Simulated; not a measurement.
# FeBiO3: the g tensor from first principles

Aim: the g tensor that the resonance of FeBiO3 should show and the anisotropy of its spins, with the hyperfine coupling at the magnetic ion.

Program: an electronic-structure code. Level of theory: DFT, PBE+U, plane-wave PAW, PAW set soft_2, collinear spin, scalar-relativistic. Results are calculated unless marked as measured.

**1. The starting structure**

Symmetry: R-3m, No. 166, trigonal system. Conventional cell: a = 5.569 Å, b = 5.569 Å, c = 6.893 Å, α = 90.00°, β = 90.00°, γ = 120.00°. Nearest to Bi lie 12 O at 2.78 to 2.80 Å. Nearest to Fe lie 6 O at 1.98 Å. O has 2 Fe at 1.98 Å and 4 Bi at 2.78 to 2.80 Å nearest. Farther neighbours and most contacts between anions are not listed.

The structure is an entry of the Crystallography Open Database.

The primitive cell that is run holds one Fe ion, whose images are parallel to it.

**2. The main run**

One collinear run gives the spin density, also at the nuclei; a second pass then couples the two spin channels by spin-orbit coupling for several directions of the moment, which gives orbital moments and direction energies. U = 4 eV on Fe is meant to offset the tendency of semilocal functionals to spread the spin.

The input, input.yaml:

```yaml
crystal:
  lattice:
    - [2.7847143978, 1.6077556072, 2.2975621059]
    - [-2.7847143978, 1.6077556072, 2.2975621059]
    - [0.0, -3.2155112144, 2.2975621059]
  atoms:
    - { symbol: Bi, position: [0.0, 0.0, 0.0] }
    - { symbol: Fe, position: [0.5, 0.5, 0.5], spin: 5.0 }
    - { symbol: O, position: [0.5, 0.5, 0.0] }
    - { symbol: O, position: [0.5, 0.0, 0.5] }
    - { symbol: O, position: [0.0, 0.5, 0.5] }
magnetization:
  spin_polarized: true
kpoints:
  mp_grid: { grid: [5, 5, 5] }
scf:
  lower_state_search: "off"
  occupations: { method: fermi_dirac, width: 0.01 }
hamiltonian:
  xc: pbe
  hubbard: [{ species: Fe, l: d, u_eff: 4 }]
output:
  efg:
    contact_densities: true
    quadrupole_moments_barn: { Bi: -0.516, O: -0.02558 }
  forces: true
  eigenstates:
    nscf_kmesh: { grid: [5, 5, 5] }
    top_band: c38
    magnetocrystalline_anisotropy:
      directions:
# [... lines on directions and stored grids left out ...]
```

Launch:

```console
$ dft run input.yaml --threads 2 --pin off --max-ram 5120MiB --backend cpu --events-out ev --progress --plain --runs-dir out
```

Numbers of over 12 decimals in the logs are rounded to 6 here.

Output:

```text
[...]
Bi: output.efg is read without spin–orbit coupling, which moves field gradients at and beside such atoms by some per cent and up to a factor of two; PAW files take it under magnetization.noncollinear and magnetization.spin_orbit
Engine: dft, aarch64-unknown-linux-gnu
Pseudopotentials: kind: paw
Pseudopotential: Bi, paw, valence charge 15, recommended cutoff 420 eV (normal), Bi.paw
Pseudopotential: Fe, paw, valence charge 16, recommended cutoff 420 eV (normal), Fe.paw
Pseudopotential: O, paw, valence charge 6, recommended cutoff 420 eV (normal), O.paw
Functional definition: PBE
  parameter kappa = 0.804
  parameter beta = 0.066725
  exchange = pbe_x(kappa = kappa, mu = beta*pi^2/3)
  correlation = pbe_c(beta = beta)
Crystal: 5 atoms, lattice volume = 61.719 Å³
Basis set: ecut = 420 eV, 1213 PW (Γ), exchange–correlation on 54×54×54 points (8 copies of the dense FFT grid, shifted against one another)
Bands: 33, of which v1, the nominal top of the filled ones, is band 25 counted from 1 (24 counted from 0)
Symmetry: 12 space group operations
Space group: R-3m (ITA 166), of the structure as read, at distance tolerance 4.0e-5 Å
Magnetic group: BNS 166.97 (UNI 1327), of the structure as read, at distance tolerance 4.0e-5 Å
k-points: 19 of 125
Non-local potential: Bi, projectors of the file, l = 0: 2, l = 1: 2, l = 2: 2, l = 3: 2
Non-local potential: Fe, projectors of the file, l = 0: 3, l = 1: 2, l = 2: 3, l = 3: 1
Non-local potential: O, projectors of the file, l = 0: 2, l = 1: 2, l = 2: 1
PAW form: soft (Blöchl's): semilocal exchange-correlation on the pseudo side does not see the compensation charge
PAW one-centre angular grid: Bi, 590 points (default); XC on 64 Gauss nodes
PAW one-centre angular grid: Fe, 590 points (default); XC on 64 Gauss nodes
PAW one-centre angular grid: O, 110 points (default); XC on 64 Gauss nodes
Initial density: superposition of atomic densities (chi_scale 0.1, normalization cell, long waves kept (reshape's long-wave potential 0.01 eV rms))
Starting moments: Σ|m| = 5 μB on 1 of 5 sites
Initial wavefunctions: pseudopotential atomic-orbital guess
Functional: x = pbe(κ = 0.804, μ = 0.219515), c = pbe(β = 0.066725)
SCF iter   1: F=—  HF=-18575.107259 eV  |F-HF|=—  |Δ(HF+E_count)|=         —  Δρ=5.96e-2 (↑3.07e-2 ↓5.96e-2)  dr2=3.89e0  dr2_m=5.32e-1  M=4.760 μB ∫|m|=4.760 μB  β_m=0.30  ethr=3.10e-3  ⟨swp⟩=5.4  Hψ=4675  notcnv=0
preconditioner: auto → Kerker (q_TF=auto, 2.625 Å⁻¹)  [metal: Δε(μ)=0.001 eV  Ē_g=16.554 eV  σ=0.010 eV  W_gap=0.02  n_scr=18 (ndim 8)  ℏωp=30.3 eV  f_vac=0.000  D(μ)=7.25/eV (n_scr^D=92)]
spin=Collinear: Kerker preconditioning applied to the charge; magnetization (m = ρ↑ − ρ↓) channel mixes plain (no charge-response kernel on spin).
SCF iter   2: F=—  HF=-18574.904639 eV  |F-HF|=—  |Δ(HF+E_count)|=   2.03e-1  Δρ=2.66e-2 (↑2.66e-2 ↓2.34e-2)  dr2=1.49e0  dr2_m=1.04e-1  M=5.000 μB ∫|m|=5.000 μB  β_m=0.30  ethr=3.10e-3  ⟨swp⟩=2.0  Hψ=2049  notcnv=0  defer=78
preconditioner: auto → Resta (q_TF=auto, 2.625 Å⁻¹)  ε∞=4.3  [insulator: Δε(μ)=0.136 eV  Ē_g=16.571 eV  σ=0.010 eV  W_gap=1.00  n_scr=18 (ndim 8)  ℏωp=30.3 eV  f_vac=0.000  D(μ)=0.02/eV (n_scr^D=0)  ε∞_Penn≈4.3]
spin=Collinear: Resta preconditioning applied to the charge; magnetization (m = ρ↑ − ρ↓) channel mixes plain (no charge-response kernel on spin).
SCF iter   3: F=—  HF=-18574.838448 eV  |F-HF|=—  |Δ(HF+E_count)|=   6.62e-2  Δρ=1.89e-2 (↑1.37e-2 ↓1.89e-2)  dr2=3.94e-1  dr2_m=5.95e-2  M=5.000 μB ∫|m|=5.000 μB  β_m=0.30  ethr=3.04e-3  ⟨swp⟩=2.2  Hψ=1717  notcnv=0  defer=83
SCF iter   4: F=—  HF=-18574.871239 eV  |F-HF|=—  |Δ(HF+E_count)|=   3.28e-2  Δρ=1.23e-2 (↑8.28e-3 ↓1.23e-2)  dr2=8.98e-2  dr2_m=2.63e-2  M=5.000 μB ∫|m|=5.000 μB  β_m=1.00  ethr=8.03e-4  ⟨swp⟩=2.3  Hψ=1693  notcnv=0  defer=85
SCF iter   5: F=—  HF=-18574.918459 eV  |F-HF|=—  |Δ(HF+E_count)|=   4.72e-2  Δρ=3.60e-3 (↑2.56e-3 ↓3.60e-3)  dr2=1.33e-2  dr2_m=1.18e-3  M=5.000 μB ∫|m|=5.000 μB  β_m=1.00  ethr=1.83e-4  ⟨swp⟩=2.4  Hψ=2392  notcnv=0  defer=82
SCF iter   6: F=—  HF=-18574.926598 eV  |F-HF|=—  |Δ(HF+E_count)|=   8.14e-3  Δρ=1.54e-3 (↑1.54e-3 ↓1.12e-3)  dr2=2.24e-3  dr2_m=2.40e-4  M=5.000 μB ∫|m|=5.000 μB  β_m=0.30  ethr=2.72e-5  ⟨swp⟩=2.5  Hψ=2032  notcnv=0  defer=82
SCF iter   7: F=—  HF=-18574.934671 eV  |F-HF|=—  |Δ(HF+E_count)|=   8.07e-3  Δρ=1.63e-3 (↑3.50e-4 ↓1.63e-3)  dr2=1.53e-3  dr2_m=3.71e-4  M=5.000 μB ∫|m|=5.000 μB  β_m=0.30  ethr=4.58e-6  ⟨swp⟩=2.7  Hψ=2251  notcnv=0  defer=82
Mixer restart at iter 7: flushing history
spin-set hold released at iteration 7 (site moments contracting): the magnetisation degrees of freedom join the quasi-Newton model from the next iteration; the mixer history was flushed
SCF iter   8: F=—  HF=-18574.938399 eV  |F-HF|=—  |Δ(HF+E_count)|=   3.73e-3  Δρ=9.33e-4 (↑5.18e-4 ↓9.33e-4)  dr2=1.60e-4  dr2_m=2.48e-4  M=5.000 μB ∫|m|=5.001 μB  β_m=0.62  ethr=3.12e-6  ⟨swp⟩=2.0  Hψ=1593  notcnv=0  defer=82
SCF iter   9: F=—  HF=-18574.943064 eV  |F-HF|=—  |Δ(HF+E_count)|=   4.66e-3  Δρ=1.23e-3 (↑3.51e-4 ↓1.23e-3)  dr2=1.21e-3  dr2_m=1.39e-4  M=5.000 μB ∫|m|=5.001 μB  β_m=0.55  ethr=3.26e-7  ⟨swp⟩=2.0  Hψ=2344  notcnv=0  defer=82
SCF iter  10: F=—  HF=-18574.942966 eV  |F-HF|=—  |Δ(HF+E_count)|=   9.76e-5  Δρ=2.44e-4 (↑2.04e-4 ↓2.44e-4)  dr2=6.24e-6  dr2_m=2.26e-5  M=5.000 μB ∫|m|=5.001 μB  β_m=0.73  ethr=3.26e-7  ⟨swp⟩=2.0  Hψ=2342  notcnv=0  defer=82
SCF iter  11: F=—  HF=-18574.942996 eV  |F-HF|=—  |Δ(HF+E_count)|=   3.03e-5  Δρ=1.63e-4 (↑1.48e-4 ↓1.63e-4)  dr2=2.89e-5  dr2_m=5.65e-6  M=5.000 μB ∫|m|=5.002 μB  β_m=0.64  ethr=1.27e-8  ⟨swp⟩=2.0  Hψ=2244  notcnv=0  defer=82
SCF iter  12: F=—  HF=-18574.942992 eV  |F-HF|=—  |Δ(HF+E_count)|=   4.23e-6  Δρ=2.92e-5 (↑2.92e-5 ↓1.86e-5)  dr2=3.64e-7  dr2_m=2.37e-7  M=5.000 μB ∫|m|=5.002 μB  β_m=0.74  ethr=1.27e-8  ⟨swp⟩=2.0  Hψ=2237  notcnv=0  defer=82
SCF iter  13: F=-18574.942992 eV  HF=-18574.942992 eV  |F-HF|=5.20e-10  |Δ(HF+E_count)|=   1.93e-7  Δρ=9.51e-6 (↑9.51e-6 ↓8.77e-6)  dr2=5.11e-8  dr2_m=3.26e-8  M=5.000 μB ∫|m|=5.002 μB  ethr=2.04e-10  ⟨swp⟩=14.5  Hψ=8317  notcnv=0
SCF 1 converged in 13 iterations: F = -18574.942992 eV  dr2 = 5.11e-8
  greatest PAW one-centre occupation: 1.002 electrons in one spin orbital (limit 2), on the Fe atom at site 1 (counted from 0), in its partial waves of l = 1
NSCF: frozen V_eff on 19 k-points
Magnetocrystalline anisotropy: 0 of 19 k-points coupled
Magnetocrystalline anisotropy: 19 of 19 k-points coupled
WARN: output.eigenstates.magnetocrystalline_anisotropy: its error can be most of it. The directions' energies differ by 4.20e-5 eV, and taking the induced magnetisation to first order in the spin–orbit coupling leaves an estimated error of 5.65e-5 eV. Compare self-consistent runs with magnetization.spin_orbit
SCF converged after 13 iterations
Magnetization: 4.9999 μB (27.0000 up, 22.0000 down)
Absolute magnetization: 5.0018 μB (∫|ρ↑−ρ↓|, with the PAW one-centre terms)
Spin contamination: 0.0051 ħ² per cell (⟨S²⟩ above its minimum at these occupations)
Per-site moments (μB) at R_I (Å): [(0.010106, 1.148695), (3.958267, 0.815100), (0.196811, 0.815100), (0.196811, 0.815100), (0.196811, 0.815100)]
Free energy (F): -18574.942992 eV
Harris-Foulkes:  -18574.942992 eV  (|F-HF|=5.20e-10)
Internal energy: -18574.942682 eV  (E = F + TS)
E sigma→0 (E₀):  -18574.942837 eV
Entropy (-TS):   -0.000310 eV (-0.062 meV/atom)
Fermi energy:    12.681253 eV
[...]
--- Forces (eV/Å), atoms counted from 1 ---
  atom   1  Bi     0.00000000     0.00000000    -0.00000000
  atom   2  Fe     0.00000000    -0.00000000     0.00000000
  atom   3  O      0.00000000    -0.00000000     0.00000000
  atom   4  O      0.00000000     0.00000000     0.00000000
  atom   5  O     -0.00000000     0.00000000    -0.00000000
  max |Σ_I F_I| component: 1.05e-29 eV/Å
--- PAW observables at the nuclei: V_zz in 10²¹ V/m², potentials from the cell's mean, atoms counted from 1 ---
  atom   1  Bi V_zz =    +1.365155   η = 0.0000   by run symmetry: allowed   C_q = -17.0328 MHz
            electrostatic potential = -17830.265108 V   contact ρ = 17906884.407131 e/Å³   contact ρ_s (e/Å³): all electrons +0.948432, valence +0.954926
  atom   2  Fe V_zz =    -0.297840   η = 0.0000   by run symmetry: allowed
            electrostatic potential = -3206.660681 V   contact ρ = 100571.679520 e/Å³   contact ρ_s (e/Å³): all electrons -2.903727, valence +7.526550
  atom   3  O  V_zz =    -1.297512   η = 0.2200   by run symmetry: allowed   C_q = +0.8025 MHz
            electrostatic potential = -628.871683 V   contact ρ = 2158.782412 e/Å³   contact ρ_s (e/Å³): all electrons +1.368734, valence +1.650792
  atom   4  O  V_zz =    -1.297512   η = 0.2200   by run symmetry: allowed   C_q = +0.8025 MHz
            electrostatic potential = -628.871683 V   contact ρ = 2158.782412 e/Å³   contact ρ_s (e/Å³): all electrons +1.368734, valence +1.650792
  atom   5  O  V_zz =    -1.297512   η = 0.2200   by run symmetry: allowed   C_q = +0.8025 MHz
            electrostatic potential = -628.871683 V   contact ρ = 2158.782412 e/Å³   contact ρ_s (e/Å³): all electrons +1.368734, valence +1.650792
--- Band table (eV; the first three rows and the last of 38) ---
[...]
Occupation matrices written to <dir>
```

Wall time 60 s (2 threads of Arm Neoverse V1, shared host); peak memory 0.47 GiB; 2 min of CPU time.

The cell carries 5.00 μB, S = 5/2 on each ion. Fe (atom 2) has 6 O at 1.98 Å round it and 3.96 μB in its sphere.

Energies and orbital moments by direction:

```csv
direction,energy (meV),orbital moment (μB),on atom 2 (μB)
[1 0 0],0.0000,0.0202,0.0143
[0 1 0],-0.0020,0.0202,0.0143
[0 0 1],0.0127,0.0201,0.0148
[1 1 0],-0.0010,0.0202,0.0143
[1 0 1],-0.0146,0.0201,0.0145
[0 1 1],0.0018,0.0201,0.0146
[1 1 1],-0.0293,0.0201,0.0144
```

With g(n) = 2.0023 + L(n)/S, L and S summed over the cell's ions (S = 5/2), fitted to a symmetric tensor and averaged over the point group, the principal values are:

g = 2.0104, isotropic.

The direction energies differ by no more than the pass's own estimate of its error, or it warns of them, so no D is read from them.

Isotropic hyperfine couplings from the spin density at the nuclei:

```csv
atom,nucleus,atoms with this value,A_iso (MHz)
3,¹⁷O,3,-24.6
1,²⁰⁹Bi,1,20.5
2,⁵⁷Fe,1,-12.4
```

The ion's own value rests on core polarisation and comes out too small in this program at this level.

**3. The ladder**

No level is known beforehand to be right for these quantities, so U and numerical settings are varied. Left out: PBE and LDA, where the moment isn't a whole number.

Times are on 2 threads of Arm Neoverse V1, shared host.

```csv
run,mesh,time,moment (μB),g₁,g₂,g₃,A_iso ⁵⁷Fe (MHz),A_iso ¹⁷O (MHz)
PBE+U Fe 4 eV,5×5×5,60 s,5.00,2.0103,2.0104,2.0104,-12.4,-24.6
PBE+U Fe 5.5 eV,5×5×5,60 s,5.00,2.0091,2.0092,2.0092,-12.6,-23.4
"PBE+U Fe 4 eV, coarser mesh",3×3×3,54 s,5.00,2.0103,2.0103,2.0103,-11.5,-24.6
```

**4. Summary of results**

```
spin                : S = 5/2 on Fe (as for Fe³⁺ high-spin d⁵), 6 O at 1.98 Å
g                   : 2.0104 (mean; the three values lie within 0.0002)
A_iso on O, atom 3  : -24.6 MHz (¹⁷O)
A_iso on Bi, atom 1 : 20.5 MHz (²⁰⁹Bi)
A_iso on Fe, atom 2 : -12.4 MHz (⁵⁷Fe)
```

**Reading.** As a paramagnet of local spins, FeBiO3 has S = 5/2 on each ion and g = 2.0104 (mean; the three values lie within 0.0002) (PBE+U Fe 4 eV); the run puts the contact coupling on Fe at -12 MHz. The shift from the free-electron value is small, as for a half-filled shell without orbital momentum. The mean g shift is +0.008 at U = 4 eV and +0.007 at U = 5.5 eV. The run with coarser mesh moves g by 0.0001. Over the levels the principal g values move by up to 0.0012. Orbital moments are counted in the atomic spheres alone. The contact coupling of a d ion comes from core polarisation, which the runs underestimate, at times by more than half, by the functional and perhaps by the program's treatment of the core; the orbital part of the hyperfine coupling isn't included. Contact couplings are scalar-relativistic, without spin-orbit terms, which matters on the heavy nuclei. The parallel pattern is a device, not a claim about the crystal's order. In it the couplings also hold the fields sent by neighbouring ions, which cancel in part in other patterns, so they aren't those of a dilute ion.

[Logs are printed without paths, hosts, clocks, repeated set-up lines and the standing remarks that a program may print on its own settings, such as how far it seeks lower states.]

[Hosts, paths, dates, database ids (printed as entryN), source tags and the programs' standing remarks are cut or masked in the printed files.]

[A later check with an all-electron program, on Mn²⁺ in one crystal, gave about the same coupling, so for Mn the shortfall against experiment is probably not the program's treatment of the core; other ions were not checked so.]
